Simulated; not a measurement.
# Charge state +2 of Al_H in AlH3 (Fd-3m), part 2 of 2

Aim: the structure, spin and electronic states of Al_H in AlH3 (Fd-3m) with charge +2. The model is a cell of 128 host atoms with 1 H taken out and 1 Al put in.

Plane-wave PAW DFT, LDA; relaxation and single points of a defect supercell at fixed charge in a uniform background.

So far: Set-up; Geometry, LDA.

## 3. Single point on the relaxed structure

Level of this step: plane-wave PAW DFT, LDA; single point of a charged defect supercell on the structure relaxed with LDA.

This run also reports how far each state near the gap is spread.

The input, qp2.point/input.yaml:

```yaml
crystal:
  checkpoint: "../qp2.relax.run"
  host: checkpoint
total_charge: 2
basis:
  ecutwfc: 420
  xc_grid: 2
hamiltonian:
  xc: lda
kpoints:
  mp_grid: { grid: [1, 1, 1] }
scf:
  occupations: { method: fermi_dirac, width: 0.01 }
  max_iter: 60
output:
  forces: true
  eigenvalues: true
  charged_corrections:
    epsilon: 3.71
    static_epsilon: 7.72
    defect_position: [0.347455, 0.347455, 0.652545]
  eigenstates: { localisation: true }
  populations: true
checkpoint:
  write: "../qp2.point.run"
  compress: false
  write_wavefunctions: false
  write_every: 100000
```

Command:

```bash
$ dft run input.yaml --threads 4 --pin off --max-ram 6594MiB --backend cpu --events-out ev --progress --plain --runs-dir out
```

Numbers of over 12 decimals in the logs are rounded to 6 here.

Output:

```text
[...]
crystal.checkpoint: the structure is that of <dir>, a `relax` run, at its step 26: its result, under lda at a charge of 2 e; 128 atoms read, 0 with a starting moment; no density is read with it (checkpoint.read); crystal.structure_sha256 for this input is
[...]
Crystal: 128 atoms, lattice volume = 1433.417 Å³
Basis set: ecut = 420 eV, 27941 PW (Γ), exchange–correlation on 180×180×180 points (8 copies of the dense FFT grid, shifted against one another)
Bands: 224, of which v1, the nominal top of the filled ones, is band 96 counted from 1 (95 counted from 0)
Symmetry: 1 space group operations
[...]
k-points: 1
[...]
SCF iter   1: F=—  HF=-18409.582243 eV  |F-HF|=—  |Δ(HF+E_count)|=         —  Δρ=1.02e-2  dr2=1.23e0  ethr=1.77e-3  ⟨swp⟩=6.0  Hψ=1126  notcnv=0  defer=92
[...]
SCF iter   7: F=-18409.128621 eV  HF=-18409.128621 eV  |F-HF|=6.39e-8  |Δ(HF+E_count)|=   8.13e-7  Δρ=1.55e-6  dr2=9.35e-8  ethr=5.21e-11  ⟨swp⟩=18.0  Hψ=1852  notcnv=0
SCF 1 converged in 7 iterations: F = -18409.128621 eV  dr2 = 9.35e-8
[...]
SCF converged after 7 iterations
Free energy (F): -18409.128621 eV
[...]
Internal energy: -18409.128621 eV  (E = F + TS)
E sigma→0 (E₀):  -18409.128621 eV
Fermi energy:    1.264110 eV
[...]
--- Forces (eV/Å), atoms counted from 1 ---
  atom   1  Al    -0.00006655     0.00189338     0.00123187
  atom   2  Al    -0.00220854     0.00117520     0.00049498
  [... 10 atoms left out ...]
  atom  13  H     -0.00263117     0.00179454     0.00037454
  [... 1 atom left out ...]
  atom  15  H      0.00031503    -0.00522769    -0.00866106
  [... 3 atoms left out ...]
  atom  19  Al    -0.00216518     0.00694979     0.01815436
  atom  20  Al    -0.00016785    -0.00385527    -0.00284744
  [... 1 atom left out ...]
  atom  22  Al     0.00015286     0.00159923    -0.00480262
  [... 1 atom left out ...]
  atom  24  H      0.00236284     0.00071261     0.00131584
  atom  25  H     -0.00297494     0.00605338    -0.00468205
  atom  26  H      0.00126564     0.00323071     0.00021104
  [... 3 atoms left out ...]
  atom  30  H      0.00061872    -0.00177567    -0.00038402
  [... 1 atom left out ...]
  atom  32  H     -0.00255537    -0.00199566    -0.00111708
  [... 96 atoms left out ...]
  max |Σ_I F_I| component: 2.11e-5 eV/Å
--- Charged-cell corrections in eV (Makov–Payne, q = +2.000 e, ε = 3.710 of the electrons, 7.720 with the ions) ---
[...]
E_corr1          = +1.988490  (monopole, q²α_M/2εL)
  F Makov-Payne    = n/a  (the rows are of the electrons' constant alone; dft place-levels tells what screens the charge)
[...]
--- Band table (eV) ---
[...]
--- Löwdin populations: 128 sites ---
  site symbol       q [e]
     0     Al      2.3174
     1     Al      2.3198
  [... 10 atoms left out ...]
    12      H      1.1601
  [... 1 atom left out ...]
    14      H      1.1545
  [... 3 atoms left out ...]
    18     Al      2.3020
    19     Al      2.3146
  [... 1 atom left out ...]
    21     Al      2.6349
  [... 1 atom left out ...]
    23      H      1.1934
    24      H      1.1816
    25      H      1.1872
  [... 3 atoms left out ...]
    29      H      1.1845
  [... 1 atom left out ...]
    31      H      1.1617
  [... 96 atoms left out ...]
  spilling = 0.013509 (of n_electrons = 192.000000)
```

The job ended after 11 s (4 threads of Arm Neoverse V2, shared host; peak memory 1.3 GiB; 39 s of CPU time).

In the SCF lines HF is the Harris–Foulkes energy and dr2 the Hartree energy of the density residual, in eV; the loop may stop once dr2 is under the threshold and the program's other checks hold. Hψ counts applications of the Hamiltonian.

States next to the filling edge at the first k-point, on the run's own zero (eigenstates.tsv). The participation number counts the atoms that a state is spread over, of 128; bands count from 0.

```tsv
spin	band	energy (eV)	occupation	participation	largest share on	share
both	90	-1.209	2.00	34.5	H45	0.07
both	91	-1.204	2.00	36.0	H124	0.09
both	92	-1.194	2.00	40.2	H128	0.08
both	93	-0.455	2.00	7.7	Al22	0.35
both	94	-0.115	2.00	44.3	Al22	0.11
both	95	0.032	2.00	73.9	H126	0.02
both	96	2.496	0.00	30.3	H25	0.07
both	97	2.636	0.00	51.9	Al4	0.05
both	98	2.697	0.00	69.9	Al65	0.05
both	99	2.736	0.00	53.7	Al22	0.08
both	100	2.828	0.00	79.7	Al22	0.04
```

Under LDA at the zone centre alone, the highest filled state is spread over 74 of 128 atoms, and the lowest empty one, 2.46 eV above it, is spread over 30 of 128 atoms.

Valence electrons by atom (Löwdin), nearest atoms first, with the excess over far atoms of the same element, which can also hold differences between inequivalent host sites (the log counts sites from 0):

```tsv
atom	distance from the centre (Å)	electrons	excess
H26	1.75	1.187	0.000
Al20	1.92	2.315	-0.005
Al19	1.93	2.302	-0.017
H25	1.95	1.182	-0.005
H15	2.07	1.155	-0.032
H32	2.16	1.162	-0.025
H13	2.25	1.160	-0.027
Al22	2.31	2.635	0.316
```

From the caveats of place-levels on the LDA run of this state at the zone centre alone, each cut to its opening words:

- charge +2: how wide its charge is, is not read beside other atoms or cores, and a band state would take no correction
- charge +2: its only k-point is the zone centre, where a defect's energies can be off by tenths of an eV or more
- charge +2: its alignment with the host at atomic sites is doubtful: the mean over the far sites moves by +0.1034 eV from their farther parts to their nearer, more than [...]
- charge +2: its displacements don't fall off away from the defect: farther atoms stand 0.052 Å off the host's places

## 4. Summary of results

| Quantity | Value |
| --- | --- |
| charge | +2 |
| total moment | none, the run has no spin polarisation |
| energy gained in the first finished relaxation of this state as set up | 13.33 eV, from the randomly displaced start |
| largest displacement from the ideal sites | 2.31 Å |
| neighbours of Al22 | H 1.92, H 1.95, H 1.97, H 2.37, H 2.59, Al 2.80 Å |
| correction by place-levels, image charge and alignment (LDA) | 1.10 eV |
| move of Al22 off its site | 2.31 Å |
| highest filled state at the first k-point | spread over 74 of 128 atoms |
| lowest empty state at the first k-point | 2.46 eV above it, spread over 30 of 128 atoms |

What this shows: At charge +2 the cell relaxes by 13.33 eV from its start (a figure that depends in part on that start) in its first finished relaxation; after the last one (LDA) atoms stand up to 2.31 Å from the ideal sites; at the first k-point the highest filled state is spread over 74 of 128 atoms and the lowest empty one lies 2.46 eV above it. place-levels (LDA) holds charge +2 at 0 μB, and puts (+2/+1) at 1.02 eV (no change of the lowest state) above the valence top, with a gap of 2.85 eV. The energy fell by 13.332 eV from the randomly displaced start; against the sites as typed, Al22 ends farthest off, by 2.31 Å, once the mean shift is taken out. Al22 ends 2.31 Å from where it was put, so the defect's name tells the start alone. What this leaves open: sampling at the zone centre alone can move energies of charged and open-shell states by tenths of an eV or more in cells of this size; LDA makes the gap too small and tends to spread out bound carriers.

[Logs are printed without paths, hosts, clocks, repeated set-up lines and the standing remarks that a program may print on its own settings, such as how far it seeks lower states.]

[Hosts, paths, dates, database ids (printed as entryN), source tags and the programs' standing remarks are cut or masked in the printed files.]

[A defect's name tells the site on which it was built; relaxed atoms can leave that site.]

[For some hosts the program warned that the k-mesh of the response run may be too coarse for force constants and the static dielectric constant; such warnings are not shown here.]
